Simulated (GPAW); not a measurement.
Consider KF (Carobbiite, Fm-3m).

```xyz
2
Lattice="0.0000 2.6719 2.6719 2.6719 0.0000 2.6719 2.6719 2.6719 0.0000" Properties=species:S:1:pos:R:3 pbc="T T T"
K     0.0000    0.0000    0.0000
F     2.6719    2.6719    2.6719
```

Absorber: atom 2, with 6 K at 2.67 Å (octahedral, site symmetry m-3m). Method: GPAW, PBE, full core hole (charged cell), 12-atom cell with 6.5 Å between holes, 3×3×3 k points, dipole transitions, Gaussian full width 0.9 eV up to 4 eV, rising linearly to 3.5 eV at 25 eV.

**Question.** Predict the near-edge structure at the F K edge.

Main maxima up to 24 eV above the zero (height): 2.7 eV (3.13), 5.7 eV (1.60), 11.7 eV (0.74) and 18.1 eV (1.93). A K edge sees empty p states on the absorber. The total-energy difference plus the lowest empty eigenvalue puts the zero at 694.43 eV. One term is added: -9.97 eV, since the hole is spin-paired here and a spin-polarised one costs that much less in the free atom (computed apart). The photon energy is then 684.46 eV. The functional and the charged cell's background leave an error of a few eV in such absolute values.

The F K spectrum (energy from the lowest empty level; intensity scaled to a mean of 1 over the first 20 eV):

```
E (eV)  intensity
  -2.0       0.00
  -1.5       0.00
  -1.0       0.00
  -0.5       0.00
   0.0       0.01
   0.5       0.05
   1.0       0.09
   1.5       0.19
   2.0       1.09
   2.5       2.83
   3.0       2.71
   3.5       1.15
   4.0       0.67
   4.5       0.52
   5.0       0.95
   5.5       1.57
   6.0       1.48
   6.5       1.30
   7.0       1.19
   7.5       0.91
   8.0       0.64
   8.5       0.54
   9.0       0.53
   9.5       0.56
  10.0       0.60
  10.5       0.63
  11.0       0.69
  11.5       0.74
  12.0       0.73
  12.5       0.64
  13.0       0.50
  13.5       0.40
  14.0       0.40
  14.5       0.53
  15.0       0.72
  15.5       0.94
  16.0       1.15
  16.5       1.37
  17.0       1.60
  17.5       1.82
  18.0       1.93
  18.5       1.89
  19.0       1.69
  19.5       1.40
  20.0       1.10
  20.5       0.85
  21.0       0.67
  21.5       0.57
  22.0       0.51
  22.5       0.51
  23.0       0.53
  23.5       0.59
  24.0       0.66
  24.5       0.74
  25.0       0.82
  25.5       0.89
  26.0       0.94
  26.5       0.96
  27.0       0.96
  27.5       0.94
  28.0       0.90
  28.5       0.85
  29.0       0.79
  29.5       0.73
  30.0       0.68
  30.5       0.64
```

The mesh is coarse (0.39 Å⁻¹ between points), so small maxima may be mesh ripples. Lifetime broadening is put in by hand, and intensities beyond about 20 eV depend on it and on the partial waves; weight that the partial waves miss at high energy is lost. The structure is a published determination, not relaxed.

Run times and hardware (GPAW, PBE, KF, cutoff 500 eV), all on 2 MPI ranks of Arm Neoverse V1, shared host:

| run | atoms | k-mesh | spectrum's k-mesh | empty bands | core hole | wall time |
| --- | --- | --- | --- | --- | --- | --- |
| SCF | 2 | 8×8×8 | – | – | – | 6.8 s |
| core-level spectrum | 12 | 3×2×3 | 3×3×3 | 139 | FCH | 3.7 min |

[Banner, clock and machine lines of the logs are left out without a mark of their own.]

[Logs are printed without paths, hosts, clocks, repeated set-up lines and the standing remarks that a program may print on its own settings, such as how far it seeks lower states.]

[Hosts, paths, dates, database ids (printed as entryN), source tags and the programs' standing remarks are cut or masked in the printed files.]

[Lists of maxima count a maximum above −3 eV only where it reaches 4 % of the highest in the window and stands out from its surroundings by 2 % of it (1.5 % where it reaches 55 %); shoulders and weaker maxima are passed over, and of the rest the first, up to two pre-edge ones and the few strongest are named.]
